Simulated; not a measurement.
# AgBr (Bromargyrite): given cell or relaxed cell?

How far does the choice of cell move the gap? The case is AgBr (Bromargyrite).

Calculated with an electronic-structure code; PBE, HSE06 and G0W0, plane waves, PAW.

In doubt: one-shot GW on d or f shells is unsure (steps 6, 7), so the values of those runs are not to be relied on.

## Step 1: Starting point

Symmetry: Fm-3m, No. 225, cubic system. The conventional cell has a = 5.774 Å, b = 5.774 Å, c = 5.774 Å, α = 90.00°, β = 90.00°, γ = 90.00°. Nearest to Ag lie 6 Br at 2.89 Å. Nearest to Br lie 6 Ag at 2.89 Å. Farther neighbours and most contacts between anions are not listed.

The cell and positions come from the Crystallography Open Database and are kept as given unless a step says otherwise.

## Step 2: PBE bands at the given cell

Levels along a band path, at the cheap level, show where the edges lie and whether the meshes to come will hold them.

This step: DFT, PBE, plane waves, PAW; PAW set soft_1.

File input.yaml:

```yaml
crystal:
  lattice:
    - [0.0, 2.88725, 2.88725]
    - [2.88725, 0.0, 2.88725]
    - [2.88725, 2.88725, 0.0]
  atoms:
    - { symbol: Ag, position: [0.0, 0.0, 0.0] }
    - { symbol: Br, position: [0.5, 0.5, 0.5] }
kpoints:
  mp_grid: { grid: [8, 8, 8] }
  band_path:
    path:
      - [[0.0, 0.0, 0.0], [0.5, 0.0, 0.5], [0.625, 0.25, 0.625]]
      - [[0.375, 0.375, 0.75], [0.0, 0.0, 0.0], [0.5, 0.5, 0.5], [0.5, 0.25, 0.75], [0.5, 0.0, 0.5]]
    npoints: 10
hamiltonian:
  xc: pbe
  pseudopotentials: { kind: paw, paw: { folder: soft_1 } }
scf:
  occupations: { method: fermi_dirac, width: 0.02 }
  n_extra_bands: 4
output:
  eigenvalues: true
  write_density: true
  write_potential: true
  elf: true
  volumetric_format: npy
```

Launch:

```
dft run input.yaml --threads 3 --pin off --max-ram 92160MiB --backend cuda --events-out ev --progress --plain --runs-dir out --devices 1 --max-vram 13GiB
```

Numbers of over 12 decimals in the logs are rounded to 6 here.

The program printed:

```text
scf.n_extra_bands = 4 over 13 filled bands (N_el = 26.0): the run solves 17 bands
GPUs: using 1 of 1 available (devices: 1).
Engine: dft, x86_64-unknown-linux-gnu
Pseudopotentials: kind: paw
Pseudopotential: Ag, paw, valence charge 19, recommended cutoff 420 eV (normal), soft_1/Ag.paw
Pseudopotential: Br, paw, valence charge 7, recommended cutoff 420 eV (normal), soft_1/Br.paw
Functional definition: PBE
  parameter kappa = 0.804
  parameter beta = 0.066725
  exchange = pbe_x(kappa = kappa, mu = beta*pi^2/3)
  correlation = pbe_c(beta = beta)
device memory: the entry about to start is reckoned to put 0.8 GiB on a device that reports 48.7 GiB free (of which the cap on the GPU budget leaves the run 13.0 GiB)
GPU FFT provider: cuFFT
GPU libraries: cuBLAS 13.8.2, cuFFT 12.4.0, cuSOLVER 12.3.4
Crystal: 2 atoms, lattice volume = 48.137 Å³
Basis set: ecut = 420 eV, 941 PW (Γ)
Bands: 17, of which v1, the nominal top of the filled ones, is band 13 counted from 1 (12 counted from 0)
Symmetry: 48 space group operations
Space group: Fm-3m (ITA 225), of the structure as read, at distance tolerance 3.6e-5 Å
k-points: 29 of 512
Non-local potential: Ag, projectors of the file, l = 0: 3, l = 1: 2, l = 2: 2, l = 3: 1
Non-local potential: Br, projectors of the file, l = 0: 2, l = 1: 2, l = 2: 2
PAW form: soft (Blöchl's): semilocal exchange-correlation on the pseudo side does not see the compensation charge
PAW one-centre angular grid: Ag, 590 points (default); XC on 64 Gauss nodes
PAW one-centre angular grid: Br, 110 points (default); XC on 64 Gauss nodes
Initial density: superposition of atomic densities (chi_scale 0.1, normalization cell, long waves kept (reshape's long-wave potential 0.00 eV rms))
Initial wavefunctions: pseudopotential atomic-orbital guess
GPU buffer pool allocated for 27000 grid points (all kernels)
GPU transforms: local potential and band sums: pruned to the plane-wave sphere, on 27×27×27
Functional: x = pbe(κ = 0.804, μ = 0.219515), c = pbe(β = 0.066725)
SCF iter   1: F=—  HF=-10374.813028 eV  |F-HF|=—  |Δ(HF+E_count)|=         —  Δρ=4.37e-2  dr2=1.18e0  ethr=3.10e-3  ⟨swp⟩=5.1  Hψ=2301  notcnv=0
preconditioner: auto → none  [insulator: Δε(μ)=0.742 eV  Ē_g=11.027 eV  σ=0.020 eV  W_gap=1.00  n_scr=14 (ndim 8)  ℏωp=22.7 eV  f_vac=0.009  D(μ)=0.00/eV (n_scr^D=0)  ε∞_Penn≈5.2]
SCF iter   2: F=—  HF=-10374.517196 eV  |F-HF|=—  |Δ(HF+E_count)|=   2.96e-1  Δρ=2.67e-2  dr2=3.01e-1  ethr=3.10e-3  ⟨swp⟩=3.2  Hψ=1293  notcnv=0
SCF iter   3: F=—  HF=-10374.430263 eV  |F-HF|=—  |Δ(HF+E_count)|=   8.69e-2  Δρ=5.07e-3  dr2=3.94e-3  ethr=1.16e-3  ⟨swp⟩=2.0  Hψ=992  notcnv=0
SCF iter   4: F=—  HF=-10374.433218 eV  |F-HF|=—  |Δ(HF+E_count)|=   2.95e-3  Δρ=1.72e-3  dr2=9.72e-4  ethr=1.51e-5  ⟨swp⟩=2.0  Hψ=842  notcnv=0
SCF iter   5: F=—  HF=-10374.433163 eV  |F-HF|=—  |Δ(HF+E_count)|=   5.52e-5  Δρ=2.71e-4  dr2=4.59e-5  ethr=3.74e-6  ⟨swp⟩=3.0  Hψ=973  notcnv=0
SCF iter   6: F=—  HF=-10374.433270 eV  |F-HF|=—  |Δ(HF+E_count)|=   1.07e-4  Δρ=1.38e-4  dr2=1.21e-5  ethr=1.77e-7  ⟨swp⟩=2.0  Hψ=734  notcnv=0
SCF iter   7: F=—  HF=-10374.433266 eV  |F-HF|=—  |Δ(HF+E_count)|=   3.54e-6  Δρ=3.52e-5  dr2=8.07e-7  ethr=4.65e-8  ⟨swp⟩=2.2  Hψ=674  notcnv=0
SCF iter   8: F=-10374.433266 eV  HF=-10374.433266 eV  |F-HF|=1.10e-8  |Δ(HF+E_count)|=   2.23e-7  Δρ=4.59e-6  dr2=1.25e-8  ethr=3.85e-10  ⟨swp⟩=4.0  Hψ=1891  notcnv=0
SCF 1 converged in 8 iterations: F = -10374.433266 eV  dr2 = 1.25e-8
[...]
device memory: the entry about to start is reckoned to put 0.9 GiB on a device that reports 52.3 GiB free (of which the cap on the GPU budget leaves the run 13.0 GiB)
NSCF: frozen V_eff on 62 k-points, pencils in batches of 32, up to order 76
SCF converged after 8 iterations
Free energy (F): -10374.433266 eV
Harris-Foulkes:  -10374.433266 eV  (|F-HF|=1.10e-8)
Internal energy: -10374.433266 eV  (E = F + TS)
E sigma→0 (E₀):  -10374.433266 eV
Fermi energy:    8.244920 eV
--- Per-component energies (eV) ---
  E_band       = -368.165990
  E_kinetic    = 600.335230
  E_local      = -3221.360111  (includes V_loc(G=0)·N_el)
  E_nonlocal   = 85.690677
  E_hartree    = 1492.210314
  E_xc         = -354.123763
  E_vxc        = -307.735964  (∫ρ·V_xc dr)
  E_paw        = -6271.984717  (= ΣΔE_a)
  E_vpaw       = -509.508197  (= ΣTr[D̂ρ^β])
  E_aug_tail   = 0.000363  (compensation charges beyond the density's cutoff)
  E_ewald      = -2705.201259
  E_smearing   = -0.000000  (= −TS)
  E_closure    = 0.000000  (closes the sum)
  Σ components = -10374.433266   (vs F -10374.433266, Δ=0.00e0)
--- Band table (eV; the first three rows and the last of 29) ---
  k-point 0: bands = [... 9 lower, 5.1616, 6.0139, 6.0139, 6.0139, 8.5596, 17.8111, 17.8111, 17.8111]
  k-point 1: bands = [... 9 lower, 5.2027, 5.6671, 6.4666, 6.4666, 9.3946, 16.4765, 17.4326, 17.4326]
  k-point 2: bands = [... 9 lower, 5.3045, 5.6317, 7.1408, 7.1408, 10.7420, 15.0425, 16.1251, 16.1251]
  k-point 28: bands = [... 9 lower, 5.5603, 5.6545, 5.6545, 6.4023, 11.6448, 15.0243, 15.5567, 15.5567]
```

The job ended after 4.2 s (1 × NVIDIA H100 80GB HBM3 (shared by 6 runs) with 3 threads of AMD EPYC 7R13 (Zen 3), shared host; peak memory 0.9 GiB; 4.1 s of CPU time).

This step gave:

```yaml
filled_bands: 13
gap: 0.6758 eV
valence_top_at: L
conduction_bottom_at: Γ
least_direct_gap: 2.546 eV
```

The gap is indirect, with the least direct gap 1.87 eV higher.

## Step 3: The relaxed cell

Cell and ions were relaxed with PBE; that run is not shown. It left this cell:

It takes space group Fm-3m (No. 225, cubic). Conventional cell: a = 5.843 Å, b = 5.843 Å, c = 5.843 Å, α = 90.00°, β = 90.00°, γ = 90.00°. Nearest to Ag lie 6 Br at 2.92 Å. Br has 6 Ag at 2.92 Å nearest. Farther neighbours and most contacts between anions are not listed.

## Step 4: PBE at the relaxed cell

The cell differs from the one that the last finished run ended in (a 4.083 → 4.132 Å, b 4.083 → 4.132 Å, c 4.083 → 4.132 Å).

input.yaml, the sections that differ from step 2:

```yaml
crystal:
  lattice:
    - [0.0, 2.9216365718, 2.9216365718]
    - [2.9216365718, 0.0, 2.9216365718]
    - [2.9216365718, 2.9216365718, 0.0]
  atoms:
    - { symbol: Ag, position: [0.0, 0.0, 0.0] }
    - { symbol: Br, position: [0.5, 0.5, 0.5] }
output:
  eigenvalues: true
# kpoints, hamiltonian, scf: as in step 2
```

The program printed:

```text
[...]
GPUs: using 1 of 1 available (devices: 1).
[...]
GPU FFT provider: cuFFT
GPU libraries: cuBLAS 13.8.2, cuFFT 12.4.0, cuSOLVER 12.3.4
Crystal: 2 atoms, lattice volume = 49.878 Å³
Basis set: ecut = 420 eV, 941 PW (Γ)
Bands: 17, of which v1, the nominal top of the filled ones, is band 13 counted from 1 (12 counted from 0)
[... 1 set-up line as in the run before ...]
[...]
k-points: 29 of 512
[...]
Fermi energy:    7.675695 eV
[...]
--- Band table (eV; the first three rows and the last of 29) ---
  k-point 0: bands = [... 9 lower, 4.7267, 5.5630, 5.5630, 5.5630, 7.9961, 17.2443, 17.2443, 17.2443]
  k-point 1: bands = [... 9 lower, 4.7642, 5.2139, 5.9834, 5.9834, 8.8051, 15.9239, 16.8452, 16.8452]
  k-point 2: bands = [... 9 lower, 4.8571, 5.1689, 6.6150, 6.6150, 10.1298, 14.4654, 15.5585, 15.5585]
  k-point 28: bands = [... 9 lower, 5.0857, 5.1922, 5.1922, 5.9209, 11.0201, 14.4396, 14.9730, 14.9730]
[key lines of the parts left out:]
SCF converged after 8 iterations
Free energy (F): -10374.440812 eV
```

The job ended after 6.2 s (1 × NVIDIA H100 80GB HBM3 (shared by 6 runs) with 3 threads; peak memory 0.89 GiB).

This step gave:

```yaml
gap: 0.6882 eV
valence_top_at: L
conduction_bottom_at: Γ
least_direct_gap: 2.433 eV
```

The gap is indirect, with the least direct gap 1.74 eV higher.

## Step 5: HSE06 at the relaxed cell

HSE06 mixes in a quarter of exact exchange at short range. Exchange couples all pairs of k points, which makes a full band path dear, so levels are read on the mesh and at chosen points.

This step: DFT, HSE06, plane waves, PAW; PAW set soft_1.

input.yaml, the sections that differ from step 4:

```yaml
kpoints:
  mp_grid: { grid: [4, 4, 4] }
  band_path:
    path:
      - [0.0, 0.0, 0.0]
      - [0.5, 0.0, 0.5]
      - [0.625, 0.25, 0.625]
      - [0.375, 0.375, 0.75]
      - [0.5, 0.5, 0.5]
      - [0.5, 0.25, 0.75]
    npoints: 1
hamiltonian:
  xc: hse06
  pseudopotentials: { kind: paw, paw: { folder: soft_1 } }
scf:
  occupations: { method: fixed }
  n_extra_bands: 4
# crystal, output: as in step 4
```

The program printed:

```text
[...]
GPUs: using 1 of 1 available (devices: 1).
[...]
davidson cushion auto → on  (no smearing: the cushion is to keep the highest requested band from converging to the state above it; pin scf.eigensolver.cushion to override)
[...]
GPU FFT provider: cuFFT
GPU libraries: cuBLAS 13.8.2, cuFFT 12.4.0, cuSOLVER 12.3.4
Crystal: 2 atoms, lattice volume = 49.878 Å³
Basis set: ecut = 420 eV, 941 PW (Γ)
[...]
Internal energy: -10379.805113 eV  (E = F + TS)
E sigma→0 (E₀):  -10379.805113 eV
Fermi energy:    6.403829 eV
[...]
--- Band table (eV; the first three rows and the last of 8) ---
  k-point 0: bands = [... 9 lower, 3.2714, 4.7747, 4.7747, 4.7747, 8.4466, 17.7253, 17.7253, 17.7253]
  k-point 1: bands = [... 9 lower, 3.3974, 3.9737, 5.7105, 5.7105, 10.5799, 15.0118, 16.1294, 16.1294]
  k-point 2: bands = [... 9 lower, 3.5316, 4.0077, 6.4038, 6.4038, 11.5255, 14.4800, 14.6912, 14.6912]
  k-point 7: bands = [... 9 lower, 3.6245, 3.9394, 3.9394, 4.9267, 11.5854, 15.0382, 15.4329, 15.4329]
[key lines of the parts left out:]
Free energy (F): -10379.805113 eV
```

The job ended after 16 s (1 × NVIDIA H100 80GB HBM3 (shared by 6 runs) with 3 threads; peak memory 1.1 GiB).

This step gave:

```
gap                  : 2.043 eV
valence top at       : L
conduction bottom at : Γ
least direct gap     : 3.672 eV
```

The gap stands +1.35 eV against PBE.

## Step 6: G0W0 at the relaxed cell

Now the one-shot GW correction: screening in the RPA, then the self-energy of the levels asked for. This step takes PAW set soft_1 files.

This step: G0W0 on PBE, plane waves, PAW; PAW set soft_1.

File input.yaml:

```yaml
crystal:
  lattice:
    - [0.0, 2.9216365718, 2.9216365718]
    - [2.9216365718, 0.0, 2.9216365718]
    - [2.9216365718, 2.9216365718, 0.0]
  atoms:
    - { symbol: Ag, position: [0.0, 0.0, 0.0] }
    - { symbol: Br, position: [0.5, 0.5, 0.5] }
kpoints:
  mp_grid: { grid: [4, 4, 4] }
hamiltonian:
  xc: pbe
  pseudopotentials: { kind: paw, paw: { folder: soft_1 } }
scf:
  occupations: { method: fixed }
gw:
  n_empty_bands: 148
  ecut_chi: 120
  qp_bands: [v2, c2]
  qp_kpoints: band_edges
  screening: { model: contour_deformation }
```

The program printed:

```text
GPUs: using 1 of 1 available (devices: 1).
[...]
GPU FFT provider: cuFFT
GPU libraries: cuBLAS 13.8.2, cuFFT 12.4.0, cuSOLVER 12.3.4
Crystal: 2 atoms, lattice volume = 49.878 Å³
Basis set: ecut = 420 eV, 941 PW (Γ)
Bands: 17, of which v1, the nominal top of the filled ones, is band 13 counted from 1 (12 counted from 0)
[... 1 set-up line as in the run before ...]
[...]
k-points: 8 of 64
[...]
1    15     14.4708    -6.7086    -4.7077   -11.6640  0.7692    14.7198    14.7186  root
[...]
6    12      5.0853   -35.2939     5.7567   -28.5104  0.7167     4.0250     4.0585  root
     6    13      5.1545   -35.4152     5.8140   -28.6299  0.7090     4.1503     4.1832  root
     6    14      9.0189    -7.6021    -4.1970   -12.1009  0.7963     9.3218     9.3206  root
     6    15     14.4657    -8.2991    -3.8634   -12.3356  0.7920    14.6394    14.6389  root
[key lines of the parts left out:]
SCF converged after 8 iterations
Free energy (F): -10374.420310 eV
Fermi energy:    7.318546 eV
```

Wall time 5.2 s (1 × NVIDIA H100 80GB HBM3 (shared by 6 runs) with 3 threads); peak memory 1 GiB; 7.2 s of CPU time.

Numbers from this step:

| Quantity | Value |
| --- | --- |
| bands summed | 161 |
| RPA ε∞ on this mesh (eigenvalues) | 6.485, 6.485, 6.485 |
| plane waves in the screening matrix | 169 |
| G0W0 gap on the mesh | 1.689 eV |
| k of the valence top | 0, 0, -0.5 |
| k of the conduction bottom | 0, 0, 0 |
| starting gap on the mesh | 0.6828 eV |
| least direct G0W0 gap on the computed points | 3.476 eV |

The gap on the mesh goes from 0.68 eV to 1.69 eV, a correction of +1.01 eV. Between the two edge states, bare exchange in place of the xc potential would open the gap by 8.40 eV, and correlation takes back 7.40 eV.

## Step 7: G0W0 at the given cell

input.yaml, the sections that differ from step 6:

```yaml
crystal:
  lattice:
    - [0.0, 2.88725, 2.88725]
    - [2.88725, 0.0, 2.88725]
    - [2.88725, 2.88725, 0.0]
  atoms:
    - { symbol: Ag, position: [0.0, 0.0, 0.0] }
    - { symbol: Br, position: [0.5, 0.5, 0.5] }
gw:
  n_empty_bands: 143
  ecut_chi: 120
  qp_bands: [v2, c2]
  qp_kpoints: band_edges
  screening: { model: contour_deformation }
# kpoints, hamiltonian, scf: as in step 6
```

The program printed:

```text
GPUs: using 1 of 1 available (devices: 1).
[...]
GPU FFT provider: cuFFT
GPU libraries: cuBLAS 13.8.2, cuFFT 12.4.0, cuSOLVER 12.3.4
Crystal: 2 atoms, lattice volume = 48.137 Å³
Basis set: ecut = 420 eV, 941 PW (Γ)
Bands: 17, of which v1, the nominal top of the filled ones, is band 13 counted from 1 (12 counted from 0)
[... 1 set-up line as in the run before ...]
[...]
k-points: 8 of 64
[...]
1    15     15.0484    -6.9107    -4.7378   -11.9056  0.7753    15.3067    15.3055  root
[...]
6    12      5.5549   -35.3165     5.7646   -28.5441  0.7200     4.5174     4.5472  root
     6    13      5.6457   -35.4782     5.8236   -28.7043  0.7126     4.6661     4.6954  root
     6    14      9.5228    -7.7801    -4.2061   -12.2809  0.7989     9.8185     9.8175  root
     6    15     14.9788    -8.6624    -3.8905   -12.7398  0.7938    15.1663    15.1658  root
[key lines of the parts left out:]
SCF converged after 8 iterations
Free energy (F): -10374.410102 eV
Fermi energy:    7.895365 eV
```

The job ended after 11 s (1 × NVIDIA H100 80GB HBM3 (shared by 6 runs) with 3 threads; peak memory 1.1 GiB).

Numbers from this step:

* bands summed: 156
* RPA ε∞ on this mesh (eigenvalues): 6.673, 6.673, 6.673
* plane waves in the screening matrix: 137
* G0W0 gap on the mesh: 1.661 eV
* k of the valence top: 0, 0, -0.5
* k of the conduction bottom: 0, 0, 0
* starting gap on the mesh: 0.6701 eV
* least direct G0W0 gap on the computed points: 3.590 eV

The gap on the mesh goes from 0.67 eV to 1.66 eV, a correction of +0.99 eV. Between the two edge states, bare exchange in place of the xc potential would open the gap by 8.42 eV, and correlation takes back 7.43 eV.

## Step 8: Together

G0W0 rows are gaps on the mesh, lowered by the amount that the mesh misses the start's edges, a rough step that assumes the same correction there.

```
   level  given cell (eV)  relaxed cell (eV)  change (eV)
     PBE             0.68               0.69        +0.01
   HSE06                -               2.04            -
G0W0@PBE             1.66               1.69        +0.03
```

## Step 9: Outcome

- volume change: +3.6 %
- PBE, given cell: 0.68 eV
- PBE, relaxed cell: 0.69 eV
- HSE06, relaxed cell: 2.04 eV
- G0W0@PBE, relaxed cell: 1.69 eV
- G0W0@PBE, given cell: 1.66 eV
- known limits: not at the basis limit; d shell near the gap, gap tends to lie low; no spin-orbit coupling; coarse k mesh

**Reading.** Relaxation changes the volume by +3.6 % and the gap by +0.01 eV (PBE) and +0.03 eV (G0W0@PBE). Bands and cutoff are finite, so the gap is not at the basis limit. The miss can reach some tenths of an eV and take either sign; the mesh is an error of its own. The 4×4×4 mesh is coarse for this cell (its supercell is 16 Å along the shortest edge). The RPA ε∞ on it, from the PBE start, is 6.67; such meshes misread the long-range screening, most where the gap is narrow. A d shell, filled or nearly so, lies near the gap. One-shot GW converges very slowly in bands there, not always from below, and on a semilocal start the gap tends to come out low; starts rich in exact exchange can overshoot instead. The many-body steps are scalar-relativistic: spin-orbit coupling is not in them.

[Paths, hosts, dates, memory and timing lines, banners, echoed tables and standing remarks are left out of the program output.]

[Logs are printed without paths, hosts, clocks, repeated set-up lines and the standing remarks that a program may print on its own settings, such as how far it seeks lower states.]

[Runs of the session that timed out or met a known fault of the program may be left out.]

[Cells called generated may have been cut or substituted from an entry of the Crystallography Open Database or the Materials Project.]

[Hosts, paths, dates, database ids (printed as entryN), source tags and the programs' standing remarks are cut or masked in the printed files.]
